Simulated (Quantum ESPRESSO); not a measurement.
# Magnetic state of GdAl2 from several starts, part 2 of 2

Wanted: the moments of GdAl2 and the energy of each order that was tried.

Quantum ESPRESSO 7.5; PBE with U = 3.6 eV on Gd f (atomic projectors); plane waves with SSSP 1.3 efficiency PBE potentials, no spin-orbit coupling.

So far: The structure; Run 1, typed as ferro ++.

### 3. Start 2: antiferro +−

Contents of pw.in:

```
&CONTROL
  calculation = 'scf'
  prefix = 'pwscf'
  outdir = './tmp'
  pseudo_dir = './pseudo'
  disk_io = 'nowf'
/
&SYSTEM
  ibrav = 0
  nat = 6
  ntyp = 3
  ecutwfc = 50
  ecutrho = 400
  nbnd = 40
  occupations = 'smearing'
  smearing = 'fd'
  degauss = 0.00734986
  nspin = 2
  starting_magnetization(1) = 0.3889
  starting_magnetization(2) = -0.3889
  starting_magnetization(3) = 0
/
&ELECTRONS
  conv_thr = 1.2d-08
  electron_maxstep = 150
  mixing_beta = 0.3
/
ATOMIC_SPECIES
Gd1   157.2500 Gd.paw.z_18.atompaw.wentzcovitch.v1.2.upf
Gd2   157.2500 Gd.paw.z_18.atompaw.wentzcovitch.v1.2.upf
Al     26.9815 Al.pbe-n-kjpaw_psl.1.0.0.UPF
CELL_PARAMETERS angstrom
   0.0000000000    3.9421939115    3.9421939115
   3.9421939115    0.0000000000    3.9421939115
   3.9421939115    3.9421939115    0.0000000000
ATOMIC_POSITIONS crystal
Gd1     0.5000000000    0.5000000000    0.5000000000
Gd2     0.7500000000    0.7500000000    0.7500000000
Al      0.1250000000    0.1250000000    0.1250000000
Al      0.6250000000    0.1250000000    0.1250000000
Al      0.1250000000    0.6250000000    0.1250000000
Al      0.1250000000    0.1250000000    0.6250000000
K_POINTS automatic
4 4 4 0 0 0
HUBBARD {atomic}
U Gd1-4f 3.6000
U Gd2-4f 3.6000
```

Run with:

```console
> OMP_NUM_THREADS=1 mpirun -n 2 pw.x -nk 2 -in pw.in > pw.out
```

What it wrote:

```text
[banner, memory and clock lines left out]
Program PWSCF v.7.5 starts

     file Gd.paw.z_18.atompaw.wentzcovitch.v1.2.upf: wavefunction(s)  6S 0P 5D 0D 4F 0F renormalized
     file Gd.paw.z_18.atompaw.wentzcovitch.v1.2.upf: wavefunction(s)  6S 0P 5D 0D 4F 0F renormalized
     file Al.pbe-n-kjpaw_psl.1.0.0.UPF: wavefunction(s)  3S 3P renormalized
     Message from routine setup:
     using ibrav=0 with symmetry is DISCOURAGED, use correct ibrav instead

     bravais-lattice index     =            0
     lattice parameter (alat)  =      10.5354  a.u.
     unit-cell volume          =     826.8763 (a.u.)^3
     number of atoms/cell      =            6
     number of atomic types    =            3
     number of electrons       =        48.00
     number of Kohn-Sham states=           40
     kinetic-energy cutoff     =      50.0000  Ry
     charge density cutoff     =     400.0000  Ry
     scf convergence threshold =      1.2E-08
     mixing beta               =       0.3000
     number of iterations used =            8  plain     mixing
     Exchange-correlation= SLA  PW   PBX  PBC
                           (   1   4   3   4   0   0   0)
     Hubbard projectors: atomic
     Hubbard parameters of DFT+U (Dudarev formulation) in eV:
     U(Gd1-4f) =  3.6000
     U(Gd2-4f) =  3.6000

     Internal variables: lda_plus_u =T, lda_plus_u_kind = 0

     Internal variables: orbital_resolved =F, hub_pot_fix =F, apply_U = F

     celldm(1)=  10.535420  celldm(2)=   0.000000  celldm(3)=   0.000000
     celldm(4)=   0.000000  celldm(5)=   0.000000  celldm(6)=   0.000000

     crystal axes: (cart. coord. in units of alat)
               a(1) = (   0.000000   0.707107   0.707107 )
               a(2) = (   0.707107   0.000000   0.707107 )
               a(3) = (   0.707107   0.707107   0.000000 )

     reciprocal axes: (cart. coord. in units 2 pi/alat)
               b(1) = ( -0.707107  0.707107  0.707107 )
               b(2) = (  0.707107 -0.707107  0.707107 )
               b(3) = (  0.707107  0.707107 -0.707107 )

     PseudoPot. # 1 for Gd read from file:
     Gd.paw.z_18.atompaw.wentzcovitch.v1.2.upf
     Pseudo is Projector augmented-wave + core cor, Zval = 18.0

     PseudoPot. # 2 for Gd read from file:
     Gd.paw.z_18.atompaw.wentzcovitch.v1.2.upf
     Pseudo is Projector augmented-wave + core cor, Zval = 18.0

     PseudoPot. # 3 for Al read from file:
     Al.pbe-n-kjpaw_psl.1.0.0.UPF
     Pseudo is Projector augmented-wave + core cor, Zval =  3.0

     atomic species   valence    mass     pseudopotential
     Gd1              18.00   157.25000     Gd( 1.00)
     Gd2              18.00   157.25000     Gd( 1.00)
     Al                3.00    26.98150     Al( 1.00)

     Starting magnetic structure
     atomic species   magnetization
     Gd1             0.389
     Gd2            -0.389
     Al              0.000

     24 Sym. Ops. (no inversion) found

   Cartesian axes

     site n.     atom                  positions (alat units)
         1        Gd1    tau(   1) = (   0.7071068   0.7071068   0.7071068  )
         2        Gd2    tau(   2) = (   1.0606602   1.0606602   1.0606602  )
         3        Al     tau(   3) = (   0.1767767   0.1767767   0.1767767  )
         4        Al     tau(   4) = (   0.1767767   0.5303301   0.5303301  )
         5        Al     tau(   5) = (   0.5303301   0.1767767   0.5303301  )
         6        Al     tau(   6) = (   0.5303301   0.5303301   0.1767767  )

     number of k points=     8  Fermi-Dirac smearing, width (Ry)=  0.0073
                       cart. coord. in units 2pi/alat
        k(    1) = (   0.0000000   0.0000000   0.0000000), wk =   0.0156250
        k(    2) = (   0.1767767   0.1767767  -0.1767767), wk =   0.1250000
        k(    3) = (  -0.3535534  -0.3535534   0.3535534), wk =   0.0625000
        k(    4) = (   0.3535534   0.0000000   0.0000000), wk =   0.0937500
        k(    5) = (  -0.1767767  -0.5303301   0.5303301), wk =   0.3750000
        k(    6) = (   0.0000000  -0.3535534   0.3535534), wk =   0.1875000
        k(    7) = (  -0.7071068   0.0000000   0.0000000), wk =   0.0468750
        k(    8) = (  -0.7071068   0.3535534   0.0000000), wk =   0.0937500

     Dense  grid:   111643 G-vectors     FFT dimensions: (  72,  72,  72)

     Smooth grid:    39597 G-vectors     FFT dimensions: (  48,  48,  48)

     Generating pointlists ...
     new r_m :   0.2418 (alat units)  2.5480 (a.u.) for type    1
     new r_m :   0.2418 (alat units)  2.5480 (a.u.) for type    2
     new r_m :   0.2062 (alat units)  2.1729 (a.u.) for type    3

     Initial potential from superposition of free atoms

     starting charge      47.9805, renormalised to      48.0000

     STARTING HUBBARD OCCUPATIONS:

     =================== HUBBARD OCCUPATIONS ===================
     ------------------------ ATOM    1 ------------------------
     Tr[ns(  1)] (up, down, total) =   7.00000  0.00000  7.00000
     Atomic magnetic moment for atom   1 =   7.00000
     [... lines left out ...]
     ------------------------ ATOM    2 ------------------------
     Tr[ns(  2)] (up, down, total) =   0.00000  7.00000  7.00000
     Atomic magnetic moment for atom   2 =  -7.00000
     [... lines left out ...]
     Number of occupied Hubbard levels =   14.0000

     Atomic wfc used for Hubbard projectors are NOT orthogonalized

     Starting wfcs are   80 randomized atomic wfcs
     Checking if some PAW data can be deallocated...

     Self-consistent Calculation

     iteration #  1     ecut=    50.00 Ry     beta= 0.30
     Davidson diagonalization with overlap
     ethr =  1.00E-02,  avg # of iterations =  3.5

     =================== HUBBARD OCCUPATIONS ===================
     ------------------------ ATOM    1 ------------------------
     Tr[ns(  1)] (up, down, total) =   7.00527  0.05596  7.06123
     Atomic magnetic moment for atom   1 =   6.94931
     [... lines left out ...]
     ------------------------ ATOM    2 ------------------------
     Tr[ns(  2)] (up, down, total) =   0.04832  7.00444  7.05276
     Atomic magnetic moment for atom   2 =  -6.95612
     [... lines left out ...]
     Number of occupied Hubbard levels =   14.1140

     total energy              =   -1525.96447745 Ry
     estimated scf accuracy    <       0.49270210 Ry

     total magnetization       =     0.01 Bohr mag/cell
     absolute magnetization    =    15.26 Bohr mag/cell

     iteration #  2     ecut=    50.00 Ry     beta= 0.30
     Davidson diagonalization with overlap
     ethr =  1.03E-03,  avg # of iterations =  2.0

     total energy              =   -1526.21641084 Ry
     estimated scf accuracy    <       0.25133111 Ry

     total magnetization       =    -0.00 Bohr mag/cell
     absolute magnetization    =    15.21 Bohr mag/cell

     [... further iterations left out ...]

     iteration # 11     ecut=    50.00 Ry     beta= 0.30
     Davidson diagonalization with overlap
     ethr =  1.25E-10,  avg # of iterations =  4.8

     total energy              =   -1526.23321505 Ry
     estimated scf accuracy    <       0.00000010 Ry

     total magnetization       =    -0.00 Bohr mag/cell
     absolute magnetization    =    14.84 Bohr mag/cell

     iteration # 12     ecut=    50.00 Ry     beta= 0.30
     Davidson diagonalization with overlap
     ethr =  1.25E-10,  avg # of iterations =  2.9

     Magnetic moment per site  (integrated on atomic sphere of radius R)
     atom   1 (R=0.242)  charge= 16.1000  magn=  7.1752
     atom   2 (R=0.242)  charge= 16.1001  magn= -7.1752
     atom   3 (R=0.206)  charge=  1.6117  magn=  0.0000
     atom   4 (R=0.206)  charge=  1.6117  magn=  0.0000
     atom   5 (R=0.206)  charge=  1.6117  magn=  0.0000
     atom   6 (R=0.206)  charge=  1.6117  magn=  0.0000

     End of self-consistent calculation

     =================== HUBBARD OCCUPATIONS ===================
     ------------------------ ATOM    1 ------------------------
     Tr[ns(  1)] (up, down, total) =   7.00918  0.03505  7.04423
     Atomic magnetic moment for atom   1 =   6.97412
     [... lines left out ...]
     ------------------------ ATOM    2 ------------------------
     Tr[ns(  2)] (up, down, total) =   0.03505  7.00918  7.04423
     Atomic magnetic moment for atom   2 =  -6.97413
     [... lines left out ...]
     Number of occupied Hubbard levels =   14.0885

     [... lines left out ...]
     the Fermi energy is    10.8285 ev

!    total energy              =   -1526.23321509 Ry
     total all-electron energy =     -3310.804341 Ry
     estimated scf accuracy    <          3.8E-09 Ry
     smearing contrib. (-TS)   =      -0.00781138 Ry
     internal energy E=F+TS    =   -1526.22540372 Ry

     The total energy is F=E-TS. E is the sum of the following terms:
     one-electron contribution =    -259.97813384 Ry
     hartree contribution      =     159.32933235 Ry
     xc contribution           =     -57.70158948 Ry
     ewald contribution        =    -297.93809355 Ry
     Hubbard energy            =       0.00679382 Ry
     one-center paw contrib.   =   -1069.94371302 Ry

     total magnetization       =    -0.00 Bohr mag/cell
     absolute magnetization    =    14.84 Bohr mag/cell

     convergence has been achieved in  12 iterations
```

Elapsed: 1.8 min, on 2 MPI ranks of Arm Neoverse V2, shared host; peak memory 1.3 GiB.

Spin moment in the atom's sphere by atom:

| atom | spin moment in the atom's sphere (μB) |
| --- | --- |
| Gd1 | 7.18 |
| Gd2 | -7.18 |
| Al3 | 0.00 |
| Al4 | 0.00 |
| Al5 | 0.00 |
| Al6 | 0.00 |

Read from the output:

```
smearing term TS       : 0.1063 eV
magnetization          : 0 μB
absolute magnetization : 14.84 μB
final state            : antiferromagnetic
```

### 4. Start 3: no spin polarisation

Contents of pw.in:

```
&CONTROL
  calculation = 'scf'
  prefix = 'pwscf'
  outdir = './tmp'
  pseudo_dir = './pseudo'
  disk_io = 'nowf'
/
&SYSTEM
  ibrav = 0
  nat = 6
  ntyp = 2
  ecutwfc = 50
  ecutrho = 400
  nbnd = 40
  occupations = 'smearing'
  smearing = 'fd'
  degauss = 0.00734986
/
&ELECTRONS
  conv_thr = 1.2d-08
  electron_maxstep = 150
  mixing_beta = 0.3
/
ATOMIC_SPECIES
Gd    157.2500 Gd.paw.z_18.atompaw.wentzcovitch.v1.2.upf
Al     26.9815 Al.pbe-n-kjpaw_psl.1.0.0.UPF
CELL_PARAMETERS angstrom
   0.0000000000    3.9421939115    3.9421939115
   3.9421939115    0.0000000000    3.9421939115
   3.9421939115    3.9421939115    0.0000000000
ATOMIC_POSITIONS crystal
Gd      0.5000000000    0.5000000000    0.5000000000
Gd      0.7500000000    0.7500000000    0.7500000000
Al      0.1250000000    0.1250000000    0.1250000000
Al      0.6250000000    0.1250000000    0.1250000000
Al      0.1250000000    0.6250000000    0.1250000000
Al      0.1250000000    0.1250000000    0.6250000000
K_POINTS automatic
4 4 4 0 0 0
HUBBARD {atomic}
U Gd-4f 3.6000
```

What it wrote:

```text
     [... lines left out ...]
Program PWSCF v.7.5 starts
     [... lines left out ...]
     number of atoms/cell      =            6
     [... lines left out ...]
     number of electrons       =        48.00
     number of Kohn-Sham states=           40
     kinetic-energy cutoff     =      50.0000  Ry
     charge density cutoff     =     400.0000  Ry
     scf convergence threshold =      1.2E-08
     [... lines left out ...]
     48 Sym. Ops., with inversion, found (24 have fractional translation)
     [... lines left out ...]
     number of k points=     8  Fermi-Dirac smearing, width (Ry)=  0.0073
     [... lines left out ...]
     iteration # 26     ecut=    50.00 Ry     beta= 0.30
     [... lines left out ...]
     Tr[ns(  1)] =   7.67683
     [... lines left out ...]
     Tr[ns(  2)] =   7.67683
     [... lines left out ...]
     the Fermi energy is    10.5467 ev
!    total energy              =   -1524.30128466 Ry
     [... lines left out ...]
     estimated scf accuracy    <          3.5E-09 Ry
     smearing contrib. (-TS)   =      -0.11503458 Ry
     [... lines left out ...]
     convergence has been achieved in  26 iterations
```

Wall time 97 s (2 MPI ranks); peak memory 1.2 GiB.

Read from the output:

```yaml
smearing_term_ts: 1.565 eV
final_state: non-magnetic (no spin polarisation)
```

### 5. Ranking

An order is kept where moments of 0.15 μB or more survive with the typed signs; meshes match where a doubled cell samples the same k points as the first cell.

Orders:

| start | final state | typed order kept | energy over the lowest (meV a seeded atom) | largest site moment (μB) | net moment (μB a cell of the first run) | mesh matched | CPU time (s) |
| --- | --- | --- | --- | --- | --- | --- | --- |
| ferro ++ | ferromagnetic | yes | 0 | 7.299 | 15.03 | yes | 179.1 |
| antiferro +- | antiferromagnetic | yes | 29.18 | 7.175 | 0 | yes | 218.2 |
| no spin polarisation | non-magnetic | - | 13172 | 0 | 0 | yes | 192.9 |

### 6. Occupations of the corrected shells in the lowest state

Occupations of the Hubbard shells:

| block | type | shell | spin | electrons | occupation numbers |
| --- | --- | --- | --- | --- | --- |
| 1 | Gd | 4f | up | 7.009 | 1.001 1.001 1.001 1.001 1.001 1.001 1.001 |
| 1 | Gd | 4f | down | 0.0327 | 0.002 0.005 0.005 0.005 0.005 0.005 0.005 |
| 2 | Gd | 4f | up | 7.009 | 1.001 1.001 1.001 1.001 1.001 1.001 1.001 |
| 2 | Gd | 4f | down | 0.0327 | 0.002 0.005 0.005 0.005 0.005 0.005 0.005 |

### 7. Outcome

- lowest state found: ferromagnetic (from ferro ++)
- largest site moment: 7.30 μB
- next state with moments: antiferromagnetic, 29.2 meV a seeded atom higher
- state without moments (under the same U): 13172 meV a seeded atom higher

In words: Under a U the spinless run pays the Hubbard penalty of a partly filled shell, so its energy overstates what forming the moments gains. Only these 3 starts were compared; other wavevectors, canted and longer-period orders were not. The 4f shell is half filled, so the spin-only picture is fair. Energies are free energies at an electronic temperature of 1160 K, which lowers moments and differences where the moments are itinerant. In another run degenerate orbitals of a corrected shell are partly filled, so under the U its energy may be too high.

[Logs and program files are shortened in this print: banners, set-up blocks, solver, clock and traceback lines can be left out without a mark of their own.]

[Logs are printed without paths, hosts, clocks, repeated set-up lines and the standing remarks that a program may print on its own settings, such as how far it seeks lower states.]

[Hosts, paths, dates, database ids (printed as entryN), source tags and the programs' standing remarks are cut or masked in the printed files.]

[Where a cell is said to come from a database of computed structures, the database is the Materials Project.]
